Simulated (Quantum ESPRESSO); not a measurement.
# The (110) face of fcc Sr (8-atom slab): surface electronic structure, part 5 of 6

Wanted: the bands by layer, the work function or ionisation potential, and valence spectra of the (110) face of fcc Sr (8-atom slab).

Quantum ESPRESSO 7.5; DFT, PBEsol, plane waves, ultrasoft GBRV pseudopotentials, scalar-relativistic.

So far, work function, upper face (eV): step 5 (planar potential and vacuum level) 2.60.

### 7. Bands by layer (continued)

States with weight above 0.08 nearest the zero at X of the zone, within the window kept, -3.5 to 2.7 eV (levels that the program groups as degenerate share a row):

```csv
E (eV),"weight, total","weight, top","weight, middle"
-1.62,2.00,0.64,0.65
-1.23,2.00,0.43,0.79
0.09,2.00,0.67,0.38
0.36,2.00,0.56,0.70
0.73,2.00,0.57,0.59
1.02,2.00,0.27,1.04
1.24,2.00,0.94,0.02
1.86,2.00,0.71,0.47
1.94,2.00,0.92,0.09
2.04,2.00,0.20,0.98
```

States with weight above 0.08 nearest the zero at Γ of the zone, within the window kept, -3.5 to 2.7 eV (levels that the program groups as degenerate share a row):

```csv
E (eV),"weight, total","weight, top","weight, middle"
-0.54,1.00,0.15,0.52
-0.36,1.00,0.33,0.30
-0.25,1.00,0.34,0.13
0.16,1.00,0.28,0.25
0.20,1.00,0.31,0.34
0.37,1.00,0.10,0.63
0.72,1.00,0.30,0.28
0.76,1.00,0.25,0.26
0.83,1.00,0.24,0.34
0.83,1.00,0.24,0.43
```

States with weight above 0.08 nearest the zero at Y of the zone, within the window kept, -3.5 to 2.7 eV (levels that the program groups as degenerate share a row):

```csv
E (eV),"weight, total","weight, top","weight, middle"
-1.08,2.00,0.61,0.35
-0.79,2.00,0.45,0.99
-0.47,2.00,0.66,0.44
0.36,2.00,0.56,0.65
0.49,2.00,0.41,0.62
0.50,2.00,0.97,0.01
0.70,2.00,0.32,1.18
0.86,2.00,0.74,0.30
1.01,2.00,0.20,1.07
1.15,2.00,0.19,1.28
```

States with weight above 0.08 nearest the zero at S of the zone, within the window kept, -3.5 to 2.7 eV (levels that the program groups as degenerate share a row):

```csv
E (eV),"weight, total","weight, top","weight, middle"
-1.02,2.00,0.32,1.02
-0.68,2.00,0.62,0.31
-0.09,2.00,0.58,0.79
-0.06,2.00,0.77,0.12
0.02,2.00,0.28,0.89
0.04,2.00,0.06,1.69
0.36,2.00,0.78,0.35
0.50,2.00,0.51,0.64
0.78,2.00,0.60,0.55
1.02,2.00,0.69,0.51
```

### 8. Other settings: self-consistent run: ecutwfc = 50

This step: DFT, PBEsol, plane waves, ultrasoft GBRV pseudopotentials, scalar-relativistic; changed: ecutwfc = 50 (Quantum ESPRESSO 7.5).

Some settings are changed to see whether the read-outs move. It starts from the last accepted geometry of the run before, which hadn't met its force target.

Contents of scf.in:

```
&control
  calculation = 'scf'
  prefix = 'pes'
  outdir = './tmp'
  pseudo_dir = './pp'
  tprnfor = .true.
/
&system
  ibrav = 0
  nat = 8
  ntyp = 1
  ecutwfc = 50.0
  ecutrho = 250.0
  occupations = 'smearing'
  nbnd = 65
  smearing = 'fd'
  degauss = 0.00367
/
&electrons
  conv_thr = 4.8e-08
  mixing_beta = 0.3
  electron_maxstep = 120
  mixing_mode = 'local-TF'
/
ATOMIC_SPECIES
Sr 87.6200 sr_pbesol_v1.uspp.F.UPF
CELL_PARAMETERS angstrom
 6.084700210 0.000000000 0.000000000
 0.000000000 4.302534110 0.000000000
 0.000000000 0.000000000 28.058864850
ATOMIC_POSITIONS crystal
Sr 1.000000000 0.000000000 0.761955500
Sr 0.500000000 0.500000000 0.689355220
Sr 1.000000000 0.000000000 0.616519640
Sr 0.500000000 0.500000000 0.538334880
Sr 1.000000000 0.000000000 0.461665120
Sr 0.500000000 0.500000000 0.383480360
Sr 1.000000000 0.000000000 0.310644780
Sr 0.500000000 0.500000000 0.238044500
K_POINTS automatic
6 10 1 0 0 0
```

On the command line:

```console
> OMP_NUM_THREADS=1 mpirun -n 4 pw.x -nk 4 -in scf.in > scf.out
```

What it wrote:

```text
[banner, memory and clock lines left out]
Program PWSCF v.7.5 starts

          URL

     Message from routine setup:
     using ibrav=0 with symmetry is DISCOURAGED, use correct ibrav instead

     G-vector sticks info

     bravais-lattice index     =            0
     lattice parameter (alat)  =      11.4984  a.u.
     unit-cell volume          =    4957.1288 (a.u.)^3
     number of atoms/cell      =            8
     number of atomic types    =            1
     number of electrons       =        80.00
     number of Kohn-Sham states=           65
     kinetic-energy cutoff     =      50.0000  Ry
     charge density cutoff     =     250.0000  Ry
     scf convergence threshold =      4.8E-08
     mixing beta               =       0.3000
     number of iterations used =            8  local-TF  mixing
     Exchange-correlation= SLA  PW   PSX  PSC
                           (   1   4  10   8   0   0   0)

     celldm(1)=  11.498417  celldm(2)=   0.000000  celldm(3)=   0.000000
     celldm(4)=   0.000000  celldm(5)=   0.000000  celldm(6)=   0.000000

     crystal axes: (cart. coord. in units of alat)
               a(1) = (   1.000000   0.000000   0.000000 )
               a(2) = (   0.000000   0.707107   0.000000 )
               a(3) = (   0.000000   0.000000   4.611380 )

     reciprocal axes: (cart. coord. in units 2 pi/alat)
               b(1) = (  1.000000  0.000000  0.000000 )
               b(2) = (  0.000000  1.414213  0.000000 )
               b(3) = (  0.000000  0.000000  0.216855 )

     PseudoPot. # 1 for Sr read from file:
     ./pp/sr_pbesol_v1.uspp.F.UPF
     Pseudo is Ultrasoft + core correction, Zval = 10.0
     Generated by new atomic code, or converted to UPF format
     Using radial grid of  883 points,  6 beta functions with:
                l(1) =   0
                l(2) =   0
                l(3) =   1
                l(4) =   1
                l(5) =   2
                l(6) =   2
     Q(r) pseudized with  6 coefficients,  rinner =    1.400   1.400   1.400
                                                       1.400   1.400

     atomic species   valence    mass     pseudopotential
     Sr               10.00    87.62000     Sr( 1.00)

      8 Sym. Ops., with inversion, found ( 4 have fractional translation)

   Cartesian axes

     site n.     atom                  positions (alat units)
         1        Sr     tau(   1) = (   1.0000000   0.0000000   3.5136664  )
         2        Sr     tau(   2) = (   0.5000000   0.3535535   3.1788789  )
         3        Sr     tau(   3) = (   1.0000000   0.0000000   2.8430063  )
         4        Sr     tau(   4) = (   0.5000000   0.3535535   2.4824667  )
         5        Sr     tau(   5) = (   1.0000000   0.0000000   2.1289133  )
         6        Sr     tau(   6) = (   0.5000000   0.3535535   1.7683737  )
         7        Sr     tau(   7) = (   1.0000000   0.0000000   1.4325011  )
         8        Sr     tau(   8) = (   0.5000000   0.3535535   1.0977136  )

     number of k points=    24  Fermi-Dirac smearing, width (Ry)=  0.0037
                       cart. coord. in units 2pi/alat
        k(    1) = (   0.0000000   0.0000000   0.0000000), wk =   0.0333333
        k(    2) = (   0.0000000   0.1414213   0.0000000), wk =   0.0666667
        k(    3) = (   0.0000000   0.2828426   0.0000000), wk =   0.0666667
        k(    4) = (   0.0000000   0.4242639   0.0000000), wk =   0.0666667
        k(    5) = (   0.0000000   0.5656853   0.0000000), wk =   0.0666667
        k(    6) = (   0.0000000  -0.7071066   0.0000000), wk =   0.0333333
        k(    7) = (   0.1666667   0.0000000   0.0000000), wk =   0.0666667
        k(    8) = (   0.1666667   0.1414213   0.0000000), wk =   0.1333333
        k(    9) = (   0.1666667   0.2828426   0.0000000), wk =   0.1333333
        k(   10) = (   0.1666667   0.4242639   0.0000000), wk =   0.1333333
        k(   11) = (   0.1666667   0.5656853   0.0000000), wk =   0.1333333
        k(   12) = (   0.1666667  -0.7071066   0.0000000), wk =   0.0666667
        k(   13) = (   0.3333333   0.0000000   0.0000000), wk =   0.0666667
        k(   14) = (   0.3333333   0.1414213   0.0000000), wk =   0.1333333
        k(   15) = (   0.3333333   0.2828426   0.0000000), wk =   0.1333333
        k(   16) = (   0.3333333   0.4242639   0.0000000), wk =   0.1333333
        k(   17) = (   0.3333333   0.5656853   0.0000000), wk =   0.1333333
        k(   18) = (   0.3333333  -0.7071066   0.0000000), wk =   0.0666667
        k(   19) = (  -0.5000000   0.0000000   0.0000000), wk =   0.0333333
        k(   20) = (  -0.5000000   0.1414213   0.0000000), wk =   0.0666667
        k(   21) = (  -0.5000000   0.2828426   0.0000000), wk =   0.0666667
        k(   22) = (  -0.5000000   0.4242639   0.0000000), wk =   0.0666667
        k(   23) = (  -0.5000000   0.5656853   0.0000000), wk =   0.0666667
        k(   24) = (  -0.5000000  -0.7071066   0.0000000), wk =   0.0333333

     Dense  grid:   330999 G-vectors     FFT dimensions: (  60,  48, 270)

     Smooth grid:   236741 G-vectors     FFT dimensions: (  54,  40, 240)

     Check: negative core charge=   -0.000002

     Initial potential from superposition of free atoms

     starting charge      79.7539, renormalised to      80.0000

     negative rho (up, down):  5.173E-01 0.000E+00
     Starting wfcs are  104 randomized atomic wfcs

     per-process dynamical memory:   412.2 Mb

     Self-consistent Calculation

     iteration #  1     ecut=    50.00 Ry     beta= 0.30
     Davidson diagonalization with overlap
     ethr =  1.00E-02,  avg # of iterations =  2.0

     negative rho (up, down):  5.183E-01 0.000E+00

     total energy              =    -560.44829497 Ry
     estimated scf accuracy    <       1.11006519 Ry

     iteration #  2     ecut=    50.00 Ry     beta= 0.30
     Davidson diagonalization with overlap
     ethr =  1.39E-03,  avg # of iterations =  1.0

     negative rho (up, down):  5.226E-01 0.000E+00

     total energy              =    -560.32078812 Ry
     estimated scf accuracy    <       0.72881661 Ry

     iteration #  3     ecut=    50.00 Ry     beta= 0.30
     Davidson diagonalization with overlap
     ethr =  9.11E-04,  avg # of iterations =  1.0

     negative rho (up, down):  5.273E-01 0.000E+00

     total energy              =    -560.36596232 Ry
     estimated scf accuracy    <       0.04147869 Ry

     iteration #  4     ecut=    50.00 Ry     beta= 0.30
     Davidson diagonalization with overlap
     ethr =  5.18E-05,  avg # of iterations =  7.4

     negative rho (up, down):  5.336E-01 0.000E+00

     total energy              =    -560.35966299 Ry
[...]
Davidson diagonalization with overlap
     ethr =  5.79E-06,  avg # of iterations =  6.0

     negative rho (up, down):  5.362E-01 0.000E+00

     total energy              =    -560.36388201 Ry
     estimated scf accuracy    <       0.00216942 Ry

     iteration #  9     ecut=    50.00 Ry     beta= 0.30
     Davidson diagonalization with overlap
     ethr =  2.71E-06,  avg # of iterations =  2.5

     negative rho (up, down):  5.358E-01 0.000E+00

     total energy              =    -560.36393995 Ry
     estimated scf accuracy    <       0.00071533 Ry

     iteration # 10     ecut=    50.00 Ry     beta= 0.30
     Davidson diagonalization with overlap
     ethr =  8.94E-07,  avg # of iterations =  5.0

     negative rho (up, down):  5.360E-01 0.000E+00

     total energy              =    -560.36402324 Ry
     estimated scf accuracy    <       0.00001791 Ry

     iteration # 11     ecut=    50.00 Ry     beta= 0.30
     Davidson diagonalization with overlap
     ethr =  2.24E-08,  avg # of iterations =  5.9

     negative rho (up, down):  5.364E-01 0.000E+00

     total energy              =    -560.36403165 Ry
     estimated scf accuracy    <       0.00004986 Ry

     iteration # 12     ecut=    50.00 Ry     beta= 0.30
     Davidson diagonalization with overlap
     ethr =  2.24E-08,  avg # of iterations =  4.6

     negative rho (up, down):  5.363E-01 0.000E+00

     total energy              =    -560.36403571 Ry
     estimated scf accuracy    <       0.00000087 Ry

     iteration # 13     ecut=    50.00 Ry     beta= 0.30
     Davidson diagonalization with overlap
     ethr =  1.09E-09,  avg # of iterations =  4.0

     negative rho (up, down):  5.362E-01 0.000E+00

     total energy              =    -560.36403605 Ry
     estimated scf accuracy    <       0.00000081 Ry

     iteration # 14     ecut=    50.00 Ry     beta= 0.30
     Davidson diagonalization with overlap
     ethr =  1.01E-09,  avg # of iterations =  2.3

     negative rho (up, down):  5.362E-01 0.000E+00

     total energy              =    -560.36403613 Ry
     estimated scf accuracy    <       0.00000005 Ry

     iteration # 15     ecut=    50.00 Ry     beta= 0.30
     Davidson diagonalization with overlap
     ethr =  6.65E-11,  avg # of iterations =  4.0

     negative rho (up, down):  5.362E-01 0.000E+00

     End of self-consistent calculation

          k = 0.0000 0.0000 0.0000 ( 29561 PWs)   bands (ev):

   -35.0909 -35.0909 -34.5133 -34.5048 -34.4606 -34.4606 -34.4354 -34.4352
   -17.1083 -17.1083 -17.0705 -17.0705 -16.9893 -16.9893 -16.5661 -16.5421
   -16.5230 -16.5096 -16.4877 -16.4788 -16.4771 -16.4697 -16.4534 -16.4373
   -16.4308 -16.4061 -16.4036 -16.4026 -16.3849 -16.3812 -16.3659 -16.3658
    -1.4443  -1.1191  -0.5447   0.1917   0.9662   1.5417   1.7217   1.8280
     2.2335   2.2769   2.4482   2.7991   2.8390   2.9088   2.9108   2.9835
     3.0138   3.0680   3.2570   3.5008   3.7299   4.0588   4.1071   4.3580
     4.3881   4.3891   4.4503   4.4520   4.4928   4.5508   4.7802   4.8210
     4.8222

          k = 0.0000 0.1414 0.0000 ( 29537 PWs)   bands (ev):

   -35.0905 -35.0905 -34.5127 -34.5046 -34.4601 -34.4601 -34.4351 -34.4349
   -17.1075 -17.1075 -17.0693 -17.0693 -16.9983 -16.9983 -16.5619 -16.5421
   -16.5244 -16.5065 -16.4900 -16.4766 -16.4757 -16.4733 -16.4538 -16.4477
   -16.4328 -16.4151 -16.4068 -16.4032 -16.3869 -16.3837 -16.3757 -16.3746
    -1.3397  -1.0165  -0.4473   0.2815   1.0486   1.6347   1.7899   1.9019
     2.2954   2.3204   2.4837   2.7568   2.7988   2.8630   2.9255   2.9422
     3.0451   3.1042   3.1913   3.4882   3.6188   3.8919   4.0597   4.1186
     4.4304   4.4793   4.4839   4.5167   4.5425   4.5951   4.7137   4.8768
     4.9063

          k = 0.0000 0.2828 0.0000 ( 29504 PWs)   bands (ev):

[...]
4.8697

          k = 0.0000 0.4243 0.0000 ( 29554 PWs)   bands (ev):

[...]
5.1270

          k = 0.0000 0.5657 0.0000 ( 29594 PWs)   bands (ev):

[...]
5.2067

          k = 0.0000-0.7071 0.0000 ( 29586 PWs)   bands (ev):

[...]
5.7585

          k = 0.1667 0.0000 0.0000 ( 29574 PWs)   bands (ev):

[...]
4.7838

          k = 0.1667 0.1414 0.0000 ( 29563 PWs)   bands (ev):

[...]
4.8177

          k = 0.1667 0.2828 0.0000 ( 29570 PWs)   bands (ev):

[...]
4.8938

          k = 0.1667 0.4243 0.0000 ( 29582 PWs)   bands (ev):

[...]
5.2193

          k = 0.1667 0.5657 0.0000 ( 29624 PWs)   bands (ev):

[...]
5.3776

          k = 0.1667-0.7071 0.0000 ( 29628 PWs)   bands (ev):

[...]
5.4974

          k = 0.3333 0.0000 0.0000 ( 29554 PWs)   bands (ev):

[...]
4.8323

          k = 0.3333 0.1414 0.0000 ( 29583 PWs)   bands (ev):

[...]
4.8592

          k = 0.3333 0.2828 0.0000 ( 29596 PWs)   bands (ev):

[...]
4.9173

          k = 0.3333 0.4243 0.0000 ( 29648 PWs)   bands (ev):

[...]
5.0023

          k = 0.3333 0.5657 0.0000 ( 29642 PWs)   bands (ev):

[...]
5.0017

          k = 0.3333-0.7071 0.0000 ( 29634 PWs)   bands (ev):

[...]
4.9746

          k =-0.5000 0.0000 0.0000 ( 29642 PWs)   bands (ev):

[...]
4.7111

          k =-0.5000 0.1414 0.0000 ( 29616 PWs)   bands (ev):

[...]
4.7829

          k =-0.5000 0.2828 0.0000 ( 29612 PWs)   bands (ev):

[...]
4.9281

          k =-0.5000 0.4243 0.0000 ( 29620 PWs)   bands (ev):

[...]
4.8908

          k =-0.5000 0.5657 0.0000 ( 29612 PWs)   bands (ev):

[...]
4.8282

          k =-0.5000-0.7071 0.0000 ( 29576 PWs)   bands (ev):

   -35.0868 -35.0868 -34.5047 -34.5047 -34.4555 -34.4555 -34.4323 -34.4323
   -17.0988 -17.0988 -17.0836 -17.0836 -17.0620 -17.0620 -16.5773 -16.5773
   -16.5231 -16.5231 -16.5215 -16.5215 -16.4995 -16.4995 -16.4643 -16.4643
   -16.4637 -16.4637 -16.4194 -16.4194 -16.4078 -16.4078 -16.3978 -16.3978
     1.0542   1.0542   1.4006   1.4006   1.9867   1.9867   2.0192   2.0192
     2.0945   2.0945   2.1128   2.1128   2.4437   2.4437   2.5754   2.5754
     2.8630   2.8630   3.0950   3.0950   3.5061   3.5061   3.9602   3.9602
     3.9895   3.9895   4.2416   4.2416   4.3222   4.3222   4.4423   4.4424
     4.6637

     the Fermi energy is     2.0789 ev

!    total energy              =    -560.36403612 Ry
     estimated scf accuracy    <       0.00000001 Ry
     smearing contrib. (-TS)   =      -0.00731160 Ry
     internal energy E=F+TS    =    -560.35672452 Ry

     The total energy is F=E-TS. E is the sum of the following terms:
     one-electron contribution =   -1420.22133085 Ry
     hartree contribution      =     708.57164148 Ry
     xc contribution           =    -143.79458365 Ry
     ewald contribution        =     295.08754851 Ry

     convergence has been achieved in  15 iterations

     negative rho (up, down):  5.362E-01 0.000E+00

     Forces acting on atoms (cartesian axes, Ry/au):

     atom    1 type  1   force =     0.00000000    0.00000000   -0.00037118
     atom    2 type  1   force =     0.00000000    0.00000000   -0.00148437
     atom    3 type  1   force =     0.00000000    0.00000000   -0.00373733
     atom    4 type  1   force =     0.00000000    0.00000000   -0.00069890
     atom    5 type  1   force =     0.00000000    0.00000000    0.00069890
     atom    6 type  1   force =     0.00000000    0.00000000    0.00373733
     atom    7 type  1   force =     0.00000000    0.00000000    0.00148437
     atom    8 type  1   force =     0.00000000    0.00000000    0.00037118

     Total force =     0.005796     Total SCF correction =     0.000279

     XML data file, charge density, pseudopotentials, collected wavefunctions

                                        0.00s GPU  (     472 calls)
```

The job ended after 6.9 min (4 MPI ranks of Arm Neoverse V1, shared host).

This step gave:

```yaml
free_energy: -7624.1411 eV
fermi_energy: 2.079 eV
```

Against step 4 (now cutoff 680.3 eV and other density grid), the free energy moves by -1.1 meV an atom.

### 9. Other settings: planar potential: ecutwfc = 50

pp.x writes the bare plus Hartree potential and average.x takes its planar mean, whose flat part in the vacuum is the vacuum level.

Contents of pp.in:

```
&inputpp
  prefix = 'pes'
  outdir = './tmp'
  filplot = 'v.dat'
  plot_num = 11
/
```

Contents of average.in:

```
1
v.dat
1.0
400
3
3.779
```

On the command line:

```console
> OMP_NUM_THREADS=1 pp.x -in pp.in > pp.out
> OMP_NUM_THREADS=1 average.x < average.in > average.out
```

What it wrote:

```text
[banner, memory and clock lines left out]
Program POST-PROC v.7.5 starts

          URL

     ./tmp/pes.save/

     IMPORTANT: XC functional enforced from input :
     Exchange-correlation= PBESOL
                           (   1   4  10   8   0   0   0)
     Any further DFT definition will be discarded
     Please, verify this is what you really want

     G-vector sticks info

     Check: negative core charge=   -0.000002

     negative rho (up, down):  5.362E-01 0.000E+00

     Calling punch_plot, plot_num =  11
     Writing data to file  v.dat
     Message from routine chdens:
     namelist plot not found or invalid, exiting
```

The job ended after 3.5 s (1 MPI rank).

Numbers from this step:

```
work function, upper face : 2.608 eV
work function, lower face : 2.608 eV
```

The planar mean, electrostatic potential oscillates, so the rows of the table below give means over windows of 2.1 Å about each position, cut where the curve ends. Its maxima inside the range that stand out by 2 % of the span (Å: eV): 7.7: -1.27, 9.8: -1.10, 11.9: -0.593, 14.0: -0.791, 16.2: -0.593, 18.3: -1.10, 20.3: -1.27. Its minima: 6.7: -8.34, 8.7: -8.02, 10.7: -8.06, 13.0: -8.02, 15.1: -8.02, 17.3: -8.06, 19.4: -8.02, 21.4: -8.34.

From the Fermi level. Planar mean, electrostatic potential against z; means over each step:

z (Å), planar mean, electrostatic potential (eV) and a bar from the least value:
```
     1.05       2.61 ##############################
     3.15       2.55 ##############################
     5.25       0.60 #####################
     7.35      -4.46 
     9.45      -4.25 #
    11.55      -3.70 ###
    13.65      -3.90 ##
    15.75      -3.77 ###
    17.85      -4.19 #
    19.95      -4.33 #
    22.05      -2.83 #######
    24.15       2.40 #############################
    26.25       2.60 ##############################
```

[end of part 5 of 6]

[Logs are printed without paths, hosts, clocks, repeated set-up lines and the standing remarks that a program may print on its own settings, such as how far it seeks lower states.]

[Hosts, paths, dates, database ids (printed as entryN), source tags and the programs' standing remarks are cut or masked in the printed files.]

[Maps of the electrostatic potential energy from the unnamed code leave out the sawtooth potential of an applied field or a dipole correction, so their vacuum need not be flat; work functions include it.]
